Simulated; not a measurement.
# SiC (P6_3mc): Mg_i (void), q = +1

Wanted: the geometry of Mg_i (void) at charge +1 in SiC (P6_3mc), and the states that it brings. We take a cell of 108 host atoms with 1 Mg put in.

Calculated with an electronic-structure code; plane-wave PAW DFT, r2SCAN; relaxation and single points of a defect supercell at fixed charge in a uniform background.

## (1) The structure

The cell holds 109 atoms: 54 Si, 54 C and 1 Mg. Its edges and angles: a = 9.236 Å, b = 9.236 Å, c = 15.108 Å, α = 90.0°, β = 90.0°, γ = 120.0°. It derives from SiC (space group P6_3mc). Nearest the centre at fractional (0.111, 0.222, 0.437): Mg109 at 0.00 Å, Si5 at 2.01 Å, Si53 at 2.01 Å, Si17 at 2.01 Å, C8 at 2.01 Å, C56 at 2.01 Å, C20 at 2.01 Å, Si74 at 2.37 Å. The cell carries charge +1.

The host's dielectric constants go in as inputs: (7.09, 7.09, 7.35) for the electrons alone, (10.43, 10.43, 10.95) with the ions, computed on the host (DFPT, PBEsol, on the r2SCAN cell), and a cell off the functional's own equilibrium shifts the ionic part.

The cell's shortest repeat is 9.2 Å.

Spin is on, and the cell's moment is fixed at 1 μB.

## (2) Relaxing the atoms, r2SCAN

Random displacements of about 0.05 Å break the site symmetry at the start, so that the relaxation can reach a distorted minimum if there is one. Forces are taken at one point at (¼, ¼, ¼). The cell holds 1 electron fewer than the neutral one, with a uniform background that keeps it neutral on the whole. The electron count is odd, so at least one spin is unpaired; this run locks the moment at 1 μB.

File qp1_M1.relax/input.yaml:

```yaml
crystal:
  lattice:
    - [3.07866498, 0.0, 0.0]
    - [-1.53933249, 2.66620208, 0.0]
    - [0.0, 0.0, 15.1078644]
  atoms:
    - { symbol: Si, position: [0.33333333, 0.66666667, 0.8329854] }
    - { symbol: Si, position: [0.66666667, 0.33333333, 0.3329854] }
    - { symbol: Si, position: [0.66666667, 0.33333333, 0.66650102] }
    - { symbol: Si, position: [0.33333333, 0.66666667, 0.16650102] }
    - { symbol: Si, position: [0.0, 0.0, 0.49972248] }
    - { symbol: Si, position: [0.0, 0.0, 0.99972248] }
    - { symbol: C, position: [0.0, 0.0, 0.87436694] }
    - { symbol: C, position: [0.0, 0.0, 0.37436694] }
    - { symbol: C, position: [0.33333333, 0.66666667, 0.70799668] }
    - { symbol: C, position: [0.66666667, 0.33333333, 0.20799668] }
    - { symbol: C, position: [0.66666667, 0.33333333, 0.54152848] }
    - { symbol: C, position: [0.33333333, 0.66666667, 0.04152848] }
  supercell: [3, 3, 1]
  defects:
    - { interstitial: { symbol: Mg, position: [0.111111, 0.222222, 0.437048] } }
total_charge: 1
basis:
  ecutwfc: 500
  xc_grid: 2
hamiltonian:
  xc: r2scan
  pseudopotentials: { kind: paw, paw: { folder: soft_1 } }
kpoints:
  mp_grid: { grid: [1, 1, 1], shift: [0.25, 0.25, 0.25] }
magnetization:
  spin_polarized: true
  initial_magnetization: 1
  spin_locking: { lock_magnetization: hard }
scf:
  occupations: { method: fixed }
  max_iter: 100
output:
  forces: true
  charged_corrections:
    epsilon: [7.09, 7.09, 7.35]
    static_epsilon: [10.43, 10.43, 10.95]
relax:
  f_tol: 0.02
  max_steps: 80
  random_displacement: { amplitude: 0.05, seed: 441 }
checkpoint:
  write: "../qp1_M1.relax.run"
  compress: false
  write_wavefunctions: true
  write_every: 100000
```

Started as:

```sh
dft run input.yaml --threads 4 --pin off --max-ram 15073MiB --backend cpu --events-out ev --progress --plain --runs-dir out
```

Numbers of over 12 decimals in the logs are rounded to 6 here.

The program printed:

```text
[... repeated set-up lines and file paths are left out, and long positions are rounded to six places ...]
Warning: This run holds its total moment fixed (magnetization.spin_locking.lock_magnetization: hard) and mixes its density by anderson or broyden (scf.mixing.algorithm, typed or taken by auto). [...]
Engine: dft, aarch64-unknown-linux-gnu
Pseudopotentials: kind: paw
Pseudopotential: Si, paw, valence charge 4, recommended cutoff 500 eV (meta_gga), soft_1/Si.paw
Pseudopotential: C, paw, valence charge 4, recommended cutoff 500 eV (meta_gga), soft_1/C.paw
Pseudopotential: Mg, paw, valence charge 10, recommended cutoff 500 eV (meta_gga), soft_1/Mg.paw
Functional definition: r2SCAN
  parameter k0 = 0.174
  parameter k1 = 0.065
  parameter a1 = 4.9479
  exchange = r2scan_x(k0 = k0, k1 = k1, a1 = a1)
  correlation = r2scan_c
Crystal: 109 atoms, lattice volume = 1116.095 Å³
Basis set: ecut = 500 eV, 28399 PW (Γ), exchange–correlation on 144×144×240 points (8 copies of the dense FFT grid, shifted against one another)
Bands: 330, of which v1, the nominal top of the filled ones, is band 221 counted from 1 (220 counted from 0)
Symmetry: 1 space group operations
k-points: 1
Non-local potential: Si, projectors of the file, l = 0: 2, l = 1: 2, l = 2: 1
Non-local potential: C, projectors of the file, l = 0: 2, l = 1: 2, l = 2: 1
Non-local potential: Mg, projectors of the file, l = 0: 3, l = 1: 2, l = 2: 1
PAW form: soft (Blöchl's): semilocal exchange-correlation on the pseudo side does not see the compensation charge
PAW frozen core: Si, regenerated for the run's functional (the file was generated under x = pbe(κ = 0.804, μ = 0.219515), c = pbe(β = 0.066725))
PAW frozen core: C, regenerated for the run's functional (the file was generated under x = pbe(κ = 0.804, μ = 0.219515), c = pbe(β = 0.066725))
PAW frozen core: Mg, regenerated for the run's functional (the file was generated under x = pbe(κ = 0.804, μ = 0.219515), c = pbe(β = 0.066725))
PAW one-centre angular grid: Si, 302 points (default); XC on 160 Gauss nodes
PAW one-centre angular grid: C, 302 points (default); XC on 219 of its mesh's 2255 points in the sphere
PAW one-centre angular grid: Mg, 302 points (default); XC on 224 Gauss nodes
Initial density: superposition of atomic densities (chi_scale 0.1, normalization cell, long waves kept (reshape's long-wave potential 0.42 eV rms))
Starting moments: Σ|m| = 1 μB on 109 of 109 sites
Initial wavefunctions: pseudopotential atomic-orbital guess
Functional: x = r2scan, c = r2scan; τ floored in thin density (d = 2e-4 eV/Å³)
SCF iter   1: F=—  HF=-50133.758334 eV  |F-HF|=—  |Δ(HF+E_count)|=         —  Δρ=7.21e-2 (↑7.20e-2 ↓7.21e-2)  dr2=2.90e2  dr2_τ=7.44e0  dr2_m=3.77e-2  M=1.000 μB ∫|m|=1.008 μB  β_m=1.20  ethr=3.10e-3  ⟨swp⟩=5.0  Hψ=2248  notcnv=0  defer=206
preconditioner: auto → Resta (q_TF=auto, 2.337 Å⁻¹)  ε∞=3.8  [insulator: Δε(μ)=0.779 eV  Ē_g=13.702 eV  n_scr=244 (ndim 8)  ℏωp=23.1 eV  f_vac=0.000  ε∞_Penn≈3.8]
spin=Collinear: Resta preconditioning applied to the charge; magnetization (m = ρ↑ − ρ↓) channel mixes plain (no charge-response kernel on spin).
SCF iter   2: F=—  HF=-50076.589471 eV  |F-HF|=—  |Δ(HF+E_count)|=    5.72e1  Δρ=4.21e-2 (↑4.19e-2 ↓4.21e-2)  dr2=9.62e1  dr2_τ=3.87e-1  dr2_m=2.34e-3  M=1.000 μB ∫|m|=1.115 μB  β_m=1.20  ethr=3.10e-3  ⟨swp⟩=3.0  Hψ=1125  notcnv=0  defer=212  κ⁻¹=1.0e0(r=1)
SCF iter   3: F=—  HF=-50058.314930 eV  |F-HF|=—  |Δ(HF+E_count)|=    1.83e1  Δρ=1.58e-2 (↑1.58e-2 ↓1.58e-2)  dr2=8.03e0  dr2_τ=3.74e-2  dr2_m=5.49e-3  M=1.000 μB ∫|m|=1.187 μB  β_m=1.20  ethr=3.10e-3  ⟨swp⟩=4.0  Hψ=909  notcnv=0  defer=212  κ⁻¹=6.3e-2(r=2)
SCF iter   4: F=—  HF=-50059.175465 eV  |F-HF|=—  |Δ(HF+E_count)|=   8.61e-1  Δρ=1.05e-2 (↑1.05e-2 ↓1.05e-2)  dr2=2.75e0  dr2_τ=1.48e-2  dr2_m=5.05e-4  M=1.000 μB ∫|m|=1.174 μB  β_m=1.20  ethr=1.82e-3  ⟨swp⟩=3.0  Hψ=1038  notcnv=0  defer=215  κ⁻¹=3.5e-3(r=3)
SCF iter   5: F=—  HF=-50059.612033 eV  |F-HF|=—  |Δ(HF+E_count)|=   4.37e-1  Δρ=1.47e-3 (↑1.47e-3 ↓1.46e-3)  dr2=1.23e-1  dr2_τ=6.91e-4  dr2_m=2.92e-3  M=1.000 μB ∫|m|=1.164 μB  β_m=1.20  ethr=6.24e-4  ⟨swp⟩=3.0  Hψ=890  notcnv=0  defer=214  κ⁻¹=4.3e-4(r=4)
SCF iter   6: F=—  HF=-50059.628815 eV  |F-HF|=—  |Δ(HF+E_count)|=   1.68e-2  Δρ=8.29e-4 (↑8.29e-4 ↓8.20e-4)  dr2=3.69e-2  dr2_τ=1.44e-4  dr2_m=3.72e-4  M=1.000 μB ∫|m|=1.156 μB  β_m=1.20  ethr=2.78e-5  ⟨swp⟩=3.5  Hψ=891  notcnv=0  defer=215  κ⁻¹=6.6e-5(r=5)
SCF iter   7: F=—  HF=-50059.631830 eV  |F-HF|=—  |Δ(HF+E_count)|=   3.01e-3  Δρ=4.08e-4 (↑3.94e-4 ↓4.08e-4)  dr2=5.85e-3  dr2_τ=3.62e-5  dr2_m=1.40e-4  M=1.000 μB ∫|m|=1.159 μB  β_m=1.20  ethr=8.38e-6  ⟨swp⟩=4.0  Hψ=898  notcnv=0  defer=215  κ⁻¹=1.7e-5(r=6)
SCF iter   8: F=—  HF=-50059.632714 eV  |F-HF|=—  |Δ(HF+E_count)|=   8.84e-4  Δρ=3.10e-4 (↑3.10e-4 ↓3.09e-4)  dr2=2.81e-3  dr2_τ=1.81e-5  dr2_m=2.23e-5  M=1.000 μB ∫|m|=1.158 μB  β_m=1.20  ethr=1.33e-6  ⟨swp⟩=2.0  Hψ=988  notcnv=0  defer=215  κ⁻¹=4.6e-6(r=7)
SCF iter   9: F=—  HF=-50059.633552 eV  |F-HF|=—  |Δ(HF+E_count)|=   8.37e-4  Δρ=9.45e-5 (↑9.45e-5 ↓9.44e-5)  dr2=2.73e-4  dr2_τ=2.25e-6  dr2_m=9.69e-6  M=1.000 μB ∫|m|=1.158 μB  β_m=1.20  ethr=6.37e-7  ⟨swp⟩=2.5  Hψ=888  notcnv=0  defer=215  κ⁻¹=8.0e-7(r=8)
SCF iter  10: F=—  HF=-50059.633699 eV  |F-HF|=—  |Δ(HF+E_count)|=   1.47e-4  Δρ=3.32e-5 (↑3.22e-5 ↓3.32e-5)  dr2=6.88e-5  dr2_τ=1.85e-7  dr2_m=5.69e-7  M=1.000 μB ∫|m|=1.157 μB  β_m=1.20  ethr=6.18e-8  ⟨swp⟩=2.0  Hψ=883  notcnv=0  defer=215  κ⁻¹=5.4e-7(r=8)
SCF iter  11: F=—  HF=-50059.633694 eV  |F-HF|=—  |Δ(HF+E_count)|=   4.57e-6  Δρ=1.48e-5 (↑1.48e-5 ↓1.47e-5)  dr2=9.68e-6  dr2_τ=5.84e-8  dr2_m=3.04e-7  M=1.000 μB ∫|m|=1.157 μB  β_m=1.20  ethr=2.27e-9  ⟨swp⟩=2.5  Hψ=2117  notcnv=0  κ⁻¹=1.8e-6(r=8)
SCF iter  12: F=-50059.633693 eV  HF=-50059.633694 eV  |F-HF|=4.32e-7  |Δ(HF+E_count)|=   3.93e-7  Δρ=7.68e-6 (↑7.60e-6 ↓7.68e-6)  dr2=2.14e-6  dr2_τ=1.02e-8  dr2_m=3.38e-8  M=1.000 μB ∫|m|=1.157 μB  ethr=2.20e-9  ⟨swp⟩=3.5  Hψ=1547  notcnv=0
SCF 1 converged in 12 iterations: F = -50059.633693 eV  dr2 = 2.14e-6
  greatest PAW one-centre occupation: 1.000 electrons in one spin orbital (limit 2), on the Mg atom at site 108 (counted from 0), in its partial waves of l = 0
relax step   1: F+E_penalty+E_count = -50059.63369342 eV  Δ(F+E_penalty+E_count) = +0.000e0 eV  max|allowed force component| = 7.705e0 eV/Å  Δτ_max = 0.0000 Å  (12 SCF iters, dr2 threshold 1.00e-5 eV, accepted)
[... the SCF cycles and remarks between the steps are left out from here to the last step ...]
[...]
SCF iter   2: F=—  HF=-50067.150407 eV  |F-HF|=—  |Δ(HF+E_count)|=   4.06e-4  Δρ=3.87e-5 (↑3.87e-5 ↓3.11e-5)  dr2=5.69e-5  dr2_τ=8.34e-8  dr2_m=9.41e-7  M=1.000 μB ∫|m|=1.150 μB  β_m=1.20  ethr=1.87e-8  ⟨swp⟩=2.0  Hψ=1109  notcnv=0  defer=214  κ⁻¹=1.0e0(r=1)
SCF iter   3: F=—  HF=-50067.150409 eV  |F-HF|=—  |Δ(HF+E_count)|=   1.44e-6  Δρ=2.49e-5 (↑2.49e-5 ↓2.34e-5)  dr2=3.10e-5  dr2_τ=3.89e-8  dr2_m=3.62e-8  M=1.000 μB ∫|m|=1.150 μB  β_m=1.20  ethr=1.29e-8  ⟨swp⟩=2.0  Hψ=739  notcnv=0  defer=214  κ⁻¹=1.8e-1(r=2)
SCF iter   4: F=—  HF=-50067.150407 eV  |F-HF|=—  |Δ(HF+E_count)|=   1.28e-6  Δρ=1.05e-5 (↑6.81e-6 ↓1.05e-5)  dr2=4.65e-6  dr2_τ=1.36e-8  dr2_m=8.58e-8  M=1.000 μB ∫|m|=1.150 μB  β_m=1.20  ethr=7.02e-9  ⟨swp⟩=2.0  Hψ=873  notcnv=0  defer=215  κ⁻¹=2.9e-2(r=3)
SCF iter   5: F=—  HF=-50067.150408 eV  |F-HF|=—  |Δ(HF+E_count)|=   1.14e-6  Δρ=3.86e-6 (↑3.86e-6 ↓3.56e-6)  dr2=6.71e-7  dr2_τ=1.84e-9  dr2_m=4.34e-9  M=1.000 μB ∫|m|=1.150 μB  β_m=1.20  ethr=1.05e-9  ⟨swp⟩=2.0  Hψ=881  notcnv=0  defer=215  κ⁻¹=1.1e-2(r=4)
SCF iter   6: F=—  HF=-50067.150409 eV  |F-HF|=—  |Δ(HF+E_count)|=   1.95e-7  Δρ=1.81e-6 (↑1.81e-6 ↓1.68e-6)  dr2=1.24e-7  dr2_τ=4.07e-10  dr2_m=2.02e-9  M=1.000 μB ∫|m|=1.150 μB  β_m=1.20  ethr=1.52e-10  ⟨swp⟩=2.0  Hψ=818  notcnv=0  defer=215  κ⁻¹=9.0e-4(r=5)
SCF iter   7: F=—  HF=-50067.150409 eV  |F-HF|=—  |Δ(HF+E_count)|=   4.98e-8  Δρ=1.01e-6 (↑1.01e-6 ↓8.92e-7)  dr2=2.92e-8  dr2_τ=1.11e-10  dr2_m=1.01e-9  M=1.000 μB ∫|m|=1.150 μB  β_m=1.20  ethr=2.27e-11  ⟨swp⟩=3.5  Hψ=1549  notcnv=0  κ⁻¹=5.3e-4(r=6)
SCF iter   8: F=-50067.150409 eV  HF=-50067.150409 eV  |F-HF|=4.22e-10  |Δ(HF+E_count)|=   1.52e-8  Δρ=3.70e-7 (↑3.47e-7 ↓3.70e-7)  dr2=5.21e-9  dr2_τ=1.98e-11  dr2_m=9.55e-11  M=1.000 μB ∫|m|=1.150 μB  ethr=6.62e-12  ⟨swp⟩=3.0  Hψ=1434  notcnv=0
SCF 10 converged in 8 iterations: F = -50067.150409 eV  dr2 = 5.21e-9
relax step  10: F+E_penalty+E_count = -50067.15040867 eV  Δ(F+E_penalty+E_count) = -1.739e-4 eV  max|allowed force component| = 1.460e-2 eV/Å  Δτ_max = 0.0026 Å  (8 SCF iters, accepted)
NSCF: frozen V_eff on 1 k-points
the band table was solved once a step of the walk had ended and its energy, with any forces and stress, was formed, with the checks that follow a solve (3490 applications of the Hamiltonian). They found nothing against the state; [...]
iter 1 solved again at ethr=1.20e-12 eV; its pass at ethr=3.10e-3 eV (dr2=5.27e-9 eV) is discarded
SCF iter   1: F=—  HF=-50067.150409 eV  |F-HF|=—  |Δ(HF+E_count)|=         —  Δρ=3.71e-7 (↑3.48e-7 ↓3.71e-7)  dr2=5.26e-9  dr2_τ=1.97e-11  dr2_m=9.52e-11  M=1.000 μB ∫|m|=1.150 μB  β_m=1.20  ethr=1.20e-12  ⟨swp⟩=3.0  Hψ=2415  notcnv=0
SCF iter   2: F=-50067.150409 eV  HF=-50067.150409 eV  |F-HF|=5.02e-10  |Δ(HF+E_count)|=  2.47e-10  Δρ=2.66e-7 (↑2.66e-7 ↓2.58e-7)  dr2=2.71e-9  dr2_τ=9.18e-12  dr2_m=9.37e-12  M=1.000 μB ∫|m|=1.150 μB  ethr=1.19e-12  ⟨swp⟩=2.0  Hψ=1082  notcnv=0
SCF 11 converged in 2 iterations: F = -50067.150409 eV  dr2 = 2.71e-9
NSCF: frozen V_eff on 1 k-points
the band table was solved once a step of the walk had ended and its energy, with any forces and stress, was formed, with the checks that follow a solve (2111 applications of the Hamiltonian). They found nothing against the state; [...]
SCF converged after 2 iterations
Stability not checked: this state was not tested for a lower state beside it, because the mixer in use, unlike msr1, does not test its closes by its own steps (another_mixer; see scf.mixing.algorithm and scf.lower_state_search)
Magnetization: 1.0000 μB (221.0000 up, 220.0000 down)
Absolute magnetization: 1.1542 μB (∫|ρ↑−ρ↓|, with the PAW one-centre terms)
Spin contamination: 0.0012 ħ² per cell (⟨S²⟩ above its minimum at these occupations)
Per-site moments (μB) at R_I (Å): [(0.00111183, 0.774579), (0.000662612, 0.759381), (0.00411967, 0.771730), [... 106 left out ...]
Free energy (F): -50067.150409 eV
Harris-Foulkes:  -50067.150409 eV  (|F-HF|=5.02e-10)
Internal energy: -50067.150409 eV  (E = F + TS)
E sigma→0 (E₀):  -50067.150409 eV
Fermi energy:    12.185337 (↑ 12.185337, ↓ 9.296257) eV
--- Per-component energies (eV) ---
  E_band       = 1089.482527
  E_kinetic    = 7284.095565
  E_local      = -7237.596126  (includes V_loc(G=0)·N_el)
  E_nonlocal   = 2573.463322
  E_hartree    = 2562.152673
  E_xc         = -5501.094304
  E_vxc        = -6395.848924  (∫ρ·V_xc dr)
  E_paw        = -33775.786614  (= ΣΔE_a)
  E_vpaw       = -557.005782  (= ΣTr[D̂ρ^β])
  E_aug_tail   = 0.000781  (compensation charges beyond the density's cutoff)
  E_vtau       = 298.068189  (kinetic-family band-sum trace: ∫τ·v_τ [+ j·A + Jᵃ·Aᵃ] dr)
  E_ewald      = -15966.894320
  E_core_change = -5.491385  (= ΣΔE_core)
  E_smearing   = -0.000000  (= −TS)
  E_closure    = -0.000000  (closes the sum)
  E_deformation_potential = 18.298862  (in the stress; not in F)
  Σ components = -50067.150409   (vs F -50067.150409, Δ=0.00e0)
--- Forces (eV/Å), atoms counted from 1 ---
  atom   1  Si    -0.00040284    -0.00123109     0.00153644
  atom   2  Si    -0.00577633     0.00200894     0.00037652
  [... 2 atoms left out ...]
  atom   5  Si    -0.00834307     0.00369195     0.00395615
  [... 2 atoms left out ...]
  atom   8  C      0.00469254     0.00028162    -0.00335757
  [... 5 atoms left out ...]
  atom  14  Si     0.00086505     0.00154835    -0.00246426
  [... 2 atoms left out ...]
  atom  17  Si    -0.00548043     0.00480612    -0.01481899
  [... 2 atoms left out ...]
  atom  20  C     -0.00021884     0.00317317     0.00572106
  [... 32 atoms left out ...]
  atom  53  Si    -0.00954426     0.00397534     0.00721399
  [... 2 atoms left out ...]
  atom  56  C      0.00286203    -0.00118450    -0.00300000
  [... 17 atoms left out ...]
  atom  74  Si     0.00014944    -0.00254324    -0.00150514
  [... 34 atoms left out ...]
  atom 109  Mg     0.00643082    -0.00480807    -0.00034327
  max |Σ_I F_I| component: 2.26e-2 eV/Å
--- Charged-cell corrections in eV (Makov–Payne, q = +1.000 e, ε = [10.430, 10.430, 10.950]) ---
  F (periodic)     = -50067.150409  (uncorrected; the corrections below are reported, never added to it)
  E_corr1          = +0.166523  (monopole, q²α_M/2ε̄L, of the cell on which ε is isotropic)
  F Makov-Payne    = -50066.983886  (F + E_corr1; no measured alignment; for a localised charge, not one spread in a band: unchecked)
  no potential alignment in this run, which stands beside a crystal: run the host's input off dft write-host-input, and read the two finished runs by dft place-levels (neither reads a slab, a wire or a sheet, whose cell leaves a vacuum)
--- Band table (eV) ---
  k-point 0 ↑: bands = ["-68.3934", "-33.5392", "-33.5349", "-33.5331", [... 322 left out ...] "18.2419", "18.2887", "18.3214", "18.3326"]
  k-point 0 ↓: bands = ["-68.3926", "-33.5386", "-33.5337", "-33.5317", [... 322 left out ...] "18.2605", "18.3075", "18.3417", "18.3527"]
--- Relaxed structure (10 steps of the walk, 9 accepted, 0 SCFs on fresh bases) ---
  F+E_penalty+E_count = -50067.15040867 eV   max|allowed force component| = 1.460e-2 eV/Å
  atoms:
    - { symbol: Si, position: [0.112129, 0.220995, 0.833125] }
    - { symbol: Si, position: [0.227299, 0.106365, 0.327564] }
    [... 2 atoms left out ...]
    - { symbol: Si, position: [-0.010057, -0.021340, 0.508241] }
    [... 2 atoms left out ...]
    - { symbol: C, position: [-0.002953, -0.002746, 0.374242] }
    [... 5 atoms left out ...]
    - { symbol: Si, position: [0.227750, 0.456490, 0.327531] }
    [... 2 atoms left out ...]
    - { symbol: Si, position: [-0.011033, 0.344206, 0.507839] }
    [... 2 atoms left out ...]
    - { symbol: C, position: [-0.002226, 0.336061, 0.374314] }
    [... 32 atoms left out ...]
    - { symbol: Si, position: [0.354859, 0.343471, 0.508293] }
    [... 2 atoms left out ...]
    - { symbol: C, position: [0.336515, 0.336634, 0.374271] }
    [... 17 atoms left out ...]
    - { symbol: Si, position: [0.877229, 0.106000, 0.327529] }
    [... 34 atoms left out ...]
    - { symbol: Mg, position: [0.110864, 0.222971, 0.434646] }
```

The job ended after 14 min (4 threads of Arm Neoverse V1, shared host; peak memory 5.4 GiB; 55 min of CPU time).

Step by step:

```
step  energy less that of the first step (eV)  largest force component (eV/Å)
   1                                   0.0000                          7.7053
   2                                  -6.1113                          1.8329
   3                                  -7.4223                          0.4850
   4                                  -7.4389                          0.4806
   5                                  -7.5034                          0.1281
   6                                  -7.5096                          0.1345
   7                                  -7.5134                          0.0645
   8                                  -7.5118                          0.0899
   9                                  -7.5165                          0.0313
  10                                  -7.5167                          0.0146
```

Relaxation step 8 was tried and not accepted.

The atoms that moved most (Å, from the sites as typed, ahead of the random displacement, the mean shift of all atoms taken out):

```
atom      dx      dy      dz  length
Si17  -0.158   0.090   0.125   0.220
Si53   0.146   0.084   0.132   0.214
 Si5   0.000  -0.168   0.131   0.213
Si14  -0.010   0.099  -0.080   0.128
Si74  -0.090  -0.038  -0.080   0.126
 Si2   0.063  -0.035  -0.080   0.108
 C95  -0.075   0.045   0.059   0.105
C107  -0.006  -0.083   0.054   0.099
```

The largest force component ends at 0.0146 eV/Å, within the tolerance of 0.02 eV/Å. The energy fell by 7.52 eV, counted from the randomly displaced start.

Neighbours of Mg109 at the end:

```
atom  distance (Å)
 C56         2.022
  C8         2.023
 C20         2.026
Si17         2.237
Si53         2.247
 Si5         2.248
 C23         2.373
 C83         2.378
 C11         2.389
```

(Part 1 of 2 ends here.)

[Logs are printed without paths, hosts, clocks, repeated set-up lines and the standing remarks that a program may print on its own settings, such as how far it seeks lower states.]

[Hosts, paths, dates, database ids (printed as entryN), source tags and the programs' standing remarks are cut or masked in the printed files.]

[A defect's name tells the site on which it was built; relaxed atoms can leave that site.]

[For some hosts the program warned that the k-mesh of the response run may be too coarse for force constants and the static dielectric constant; such warnings are not shown here.]
